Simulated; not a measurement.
In doubt: masses and optical values from hybrid runs of this build are listed as unsure (in some of the runs), which bears on the screening that GW takes from such a start.

The crystal is MgSiP2 (I-42d).

```xyz
8
Lattice="-2.8605 2.8605 5.0475 2.8605 -2.8605 5.0475 2.8605 2.8605 -5.0475" Properties=species:S:1:pos:R:3 pbc="T T T"
Mg    0.0000    0.0000    5.0475
Mg    2.8605    0.0000    2.5238
Si    0.0000    0.0000    0.0000
Si    0.0000    2.8605    2.5238
P     1.1893    1.4303    1.2619
P     1.4303    4.5317   -1.2619
P     1.6712    1.4302    6.3094
P     1.4303   -1.6712    3.7856
```

Geometry: measured cell, ions relaxed with LDA. The runs that relaxed it are not among those shown.

Gaps computed with an electronic-structure code without a self-energy: HSE06 1.93 eV and PBE0 2.60 eV.

Q: Estimate the G0W0@HSE06 gap with 4×4×4 mesh, 456 empty bands, screening to 114 eV, PAW set soft_1 files.

About 2.22 eV: on its mesh the run moves the gap from 1.93 eV by +0.29 eV. Among the scalar-relativistic levels given, HSE06 is nearest (−0.29 eV). Bands and cutoff are finite, so the gap is not at the basis limit. The miss can reach some tenths of an eV and take either sign; the mesh is an error of its own.

Run times and hardware (MgSiP2, 8 atoms, k-mesh 4×4×4, cutoff 420 eV), all on 1 × NVIDIA GB200 with 24 threads of Arm Neoverse V2, shared host:

| run | level | empty bands | screening cutoff | frequencies | wall time |
| --- | --- | --- | --- | --- | --- |
| SCF and bands | HSE06 | – | – | – | 5.1 s |
| G0W0 | HSE06 | 456 | 114 eV | contour deformation | 25 s |
| SCF and bands | PBE0 | – | – | – | 5.5 s |

[Paths, hosts, dates, memory and timing lines, banners, echoed tables and standing remarks are left out of the program output.]

[Logs are printed without paths, hosts, clocks, repeated set-up lines and the standing remarks that a program may print on its own settings, such as how far it seeks lower states.]

[Runs of the session that timed out or met a known fault of the program may be left out.]

[Cells called generated may have been cut or substituted from an entry of the Crystallography Open Database or the Materials Project.]

[Hosts, paths, dates, database ids (printed as entryN), source tags and the programs' standing remarks are cut or masked in the printed files.]
